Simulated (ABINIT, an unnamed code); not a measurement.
**TlBr (Pm-3m): G0W0 on several meshes in ABINIT**

Wanted: mesh dependence and cost of G0W0 for TlBr (Pm-3m).

Calculated with ABINIT 10.8.3; PBE and many-body steps on it, plane waves.

Report form: the programs' logs are mostly left out.

### 1. Starting point

The structure is cubic, space group Pm-3m (No. 221). Conventional cell: a = 3.980 Å, b = 3.980 Å, c = 3.980 Å, α = 90.00°, β = 90.00°, γ = 90.00°. Tl has 8 Br at 3.45 Å nearest. Br has 8 Tl at 3.45 Å nearest. Farther neighbours and most contacts between anions are not listed.

The cell and positions come from the Crystallography Open Database and are kept as given unless a step says otherwise. Spin-orbit coupling is left out unless a step names it.

### 2. Empty states on the mesh, 4×4×4 mesh, 846 bands

This step: ABINIT 10.8.3; DFT, PBE, plane waves, norm-conserving pseudopotentials.

The sums over transitions need many empty states on a uniform mesh; this step solves for them.

File run.abi:

```
acell 3*1.0 Angstrom
rprim 
  3.980000000000 0.000000000000 0.000000000000
  0.000000000000 3.980000000000 0.000000000000
  0.000000000000 0.000000000000 3.980000000000
ntypat 2
znucl 81 35
natom 2
typat 1 2
xred 
  0.000000000000 0.000000000000 0.000000000000
  0.500000000000 0.500000000000 0.500000000000
pp_dirpath "pseudos"
pseudos "Tl.upf, Br.upf"
ecut 34
ngkpt 4 4 4
nshiftk 1
shiftk 0 0 0
kptopt 1
chksymbreak 0
irdden 1
istwfk *1
nband 846
prtvol 0
optdriver 6
gwr_task "HDIAGO"
paral_kgb 0
occopt 1
indata_prefix "in"
outdata_prefix "out"
tmpdata_prefix "tmp"
```

Run with:

```bash
$ OMP_NUM_THREADS=1 mpirun -n 8 abinit run.abi > log
```

Elapsed: 44 s, on 8 MPI ranks of AMD EPYC 9R45, shared host; peak memory 7.8 GiB.

This step gave:

- gap: 1.862 eV
- k of the valence top: 0.5, 0, 0
- k of the conduction bottom: 0.5, 0, 0
- least direct gap: 1.862 eV
- k points computed: 10
- lowest point of the top converged band, above the valence top: 306.1972 eV

On this mesh the gap is 1.862 eV.

The density comes from a self-consistent run that is not shown.

### 3. Screening, 4×4×4 mesh, 353 bands, screening to 247.6 eV

The RPA dielectric matrix is built and inverted for each q.

This step: RPA screening on PBE, plane waves, norm-conserving pseudopotentials.

Edit run.abi of step 2 so:

```diff
@@ -20,10 +20,11 @@
 chksymbreak 0
-irdden 1
 istwfk *1
-nband 846
-prtvol 0
-optdriver 6
-gwr_task "HDIAGO"
-paral_kgb 0
 occopt 1
+irdwfk 1
+optdriver 3
+nband 353
+ecuteps 9.1
+inclvkb 2
+awtr 1
+symchi 1
 indata_prefix "in"
```

The job ended after 1.7 min (8 MPI ranks; peak memory 3.4 GiB; 13 min of CPU time).

Numbers from this step:

| Property | Result |
| --- | --- |
| ε∞ with local fields, on this mesh, along the program's q direction | 6.527 |
| the same without local fields | 7.553 |
| plasma frequency | 28.83 eV |
| plane waves in the screening matrix | 587 |

Local fields lower ε∞ by 14 %. On a Γ-centred mesh this coarse the value itself is usually too large, while a short band sum pulls it down.

### 4. 4×4×4

The self-energy is evaluated for the states that the input lists, and the levels follow from it, in one-shot runs by the linearised quasiparticle equation.

This step: G0W0 on PBE, plane waves, norm-conserving pseudopotentials.

Edit run.abi of step 3 so:

```diff
@@ -23,8 +23,17 @@
 irdwfk 1
-optdriver 3
+optdriver 4
 nband 353
+gwcalctyp 0
+ecutsigx 34
+symsigma 1
+nkptgw 2
+kptgw 
+  0.5000000000 0.0000000000 0.0000000000
+  0.0000000000 0.0000000000 0.0000000000
+bdgw 
+  17 22
+  17 21
 ecuteps 9.1
-inclvkb 2
-awtr 1
-symchi 1
+irdscr 1
+ppmodel 1
 indata_prefix "in"
```

The job ended after 73 s (8 MPI ranks; peak memory 4.2 GiB).

This step gave:

| Item | Value |
| --- | --- |
| G0W0 gap on the points computed | 3.545 eV |
| starting gap on the mesh | 1.862 eV |
| k of the valence top | 0.5, 0, 0 |
| k of the conduction bottom | 0.5, 0, 0 |
| Z at the valence top | 0.806 |
| Z at the conduction bottom | 0.832 |
| least direct G0W0 gap on the computed points | 3.545 eV |

The gap on the mesh goes from 1.86 eV to 3.54 eV, a correction of +1.68 eV.

### 5. Empty states on the mesh, 6×6×6 mesh, 361 bands

This step: DFT, PBE, plane waves, norm-conserving pseudopotentials.

Edit run.abi of step 4 so:

```diff
@@ -15,3 +15,3 @@
 ecut 34
-ngkpt 4 4 4
+ngkpt 6 6 6
 nshiftk 1
@@ -20,20 +20,10 @@
 chksymbreak 0
+irdden 1
 istwfk *1
+nband 361
+prtvol 0
+optdriver 6
+gwr_task "HDIAGO"
+paral_kgb 0
 occopt 1
-irdwfk 1
-optdriver 4
-nband 353
-gwcalctyp 0
-ecutsigx 34
-symsigma 1
-nkptgw 2
-kptgw 
-  0.5000000000 0.0000000000 0.0000000000
-  0.0000000000 0.0000000000 0.0000000000
-bdgw 
-  17 22
-  17 21
-ecuteps 9.1
-irdscr 1
-ppmodel 1
 indata_prefix "in"
```

Elapsed: 53 s, on 8 MPI ranks; peak memory 7.6 GiB; 7.1 min of CPU time.

This step gave:

| Quantity | Value |
| --- | --- |
| gap | 1.862 eV |
| k of the valence top | 0.5, 0, 0 |
| k of the conduction bottom | 0.5, 0, 0 |
| least direct gap | 1.862 eV |
| k points computed | 20 |
| lowest point of the top converged band, above the valence top | 167.1235 eV |

On this mesh the gap is 1.862 eV.

### 6. Screening, 6×6×6 mesh, 353 bands, screening to 247.6 eV

This step: RPA screening on PBE, plane waves, norm-conserving pseudopotentials.

Edit run.abi of step 5 so:

```diff
@@ -20,10 +20,11 @@
 chksymbreak 0
-irdden 1
 istwfk *1
-nband 361
-prtvol 0
-optdriver 6
-gwr_task "HDIAGO"
-paral_kgb 0
 occopt 1
+irdwfk 1
+optdriver 3
+nband 353
+ecuteps 9.1
+inclvkb 2
+awtr 1
+symchi 1
 indata_prefix "in"
```

Wall time 8.4 min (8 MPI ranks); peak memory 6.4 GiB.

This step gave:

```yaml
eps_infinity_with_local_fields_on_this_mesh_along_the_program_s_q_direction: 5.718
the_same_without_local_fields: 6.708
plasma_frequency: 28.83 eV
plane_waves_in_the_screening_matrix: 587
```

### 7. 6×6×6

This step: G0W0 on PBE, plane waves, norm-conserving pseudopotentials.

Edit run.abi of step 6 so:

```diff
@@ -23,8 +23,17 @@
 irdwfk 1
-optdriver 3
+optdriver 4
 nband 353
+gwcalctyp 0
+ecutsigx 34
+symsigma 1
+nkptgw 2
+kptgw 
+  0.5000000000 0.0000000000 0.0000000000
+  0.0000000000 0.0000000000 0.0000000000
+bdgw 
+  17 22
+  17 21
 ecuteps 9.1
-inclvkb 2
-awtr 1
-symchi 1
+irdscr 1
+ppmodel 1
 indata_prefix "in"
```

The job ended after 2.3 min (8 MPI ranks; peak memory 7.6 GiB; 18 min of CPU time).

This step gave:

```
G0W0 gap on the points computed              : 3.571 eV
starting gap on the mesh                     : 1.862 eV
k of the valence top                         : 0.5, 0, 0
k of the conduction bottom                   : 0.5, 0, 0
Z at the valence top                         : 0.808
Z at the conduction bottom                   : 0.834
least direct G0W0 gap on the computed points : 3.571 eV
```

Against G0W0 in ABINIT (4×4×4 mesh, 353 bands, screening to 247.6 eV, Godby-Needs plasmon pole), the gap moves by +0.026 eV.

### 8. Side by side

Times are wall times on 8 MPI ranks of AMD EPYC 9R45, shared host, good to a factor of about two. A run's time includes the screening step that it read.

```csv
run,mesh,bands,screening cutoff (eV),DFT gap (eV),gap on the mesh (eV),direct (eV),ε∞ used,time
4×4×4,4×4×4,353,247.6,1.862,3.545,3.545,6.53,2.9 min
6×6×6,6×6×6,353,247.6,1.862,3.571,3.571,5.72,11 min
```

### 9. Summary of results

```
4×4×4        : 3.545 eV
6×6×6        : 3.571 eV
known limits : not at the basis limit; no spin-orbit coupling; coarse k mesh
```

What this shows: 6×6×6: +0.026 eV against 4×4×4. Bands and cutoff are finite, so the gap is not at the basis limit. The miss can reach some tenths of an eV and take either sign; the mesh is an error of its own. In the G0W0 runs levels were corrected at 2 k points alone, so a gap called «on the mesh» is the least over those, and an edge elsewhere would be missed. The 4×4×4 mesh is coarse for this cell, which bears on the long-range parts of exchange and screening. Where an edge is built on 6p states of lead, bismuth or thallium, scalar-relativistic gaps usually stand too wide, by a few tenths to over one eV. The many-body steps are scalar-relativistic: spin-orbit coupling is not in them.

[Paths, hosts, dates, memory and timing lines, banners, echoed tables and standing remarks are left out of the program output.]

[Logs are printed without paths, hosts, clocks, repeated set-up lines and the standing remarks that a program may print on its own settings, such as how far it seeks lower states.]

[Runs of the session that timed out or met a known fault of the program may be left out.]

[Hosts, paths, dates, database ids (printed as entryN), source tags and the programs' standing remarks are cut or masked in the printed files.]

[G0W0 gaps are taken among the corrected bands and points alone; a level outside them can change the order at an edge.]

[Where the unnamed code stands beside ABINIT at settings called matched, ABINIT's density can come from a denser mesh and the files from another edition; pairs whose starting gaps differed by over 0.03 eV were left out, so agreement reads better than it is.]
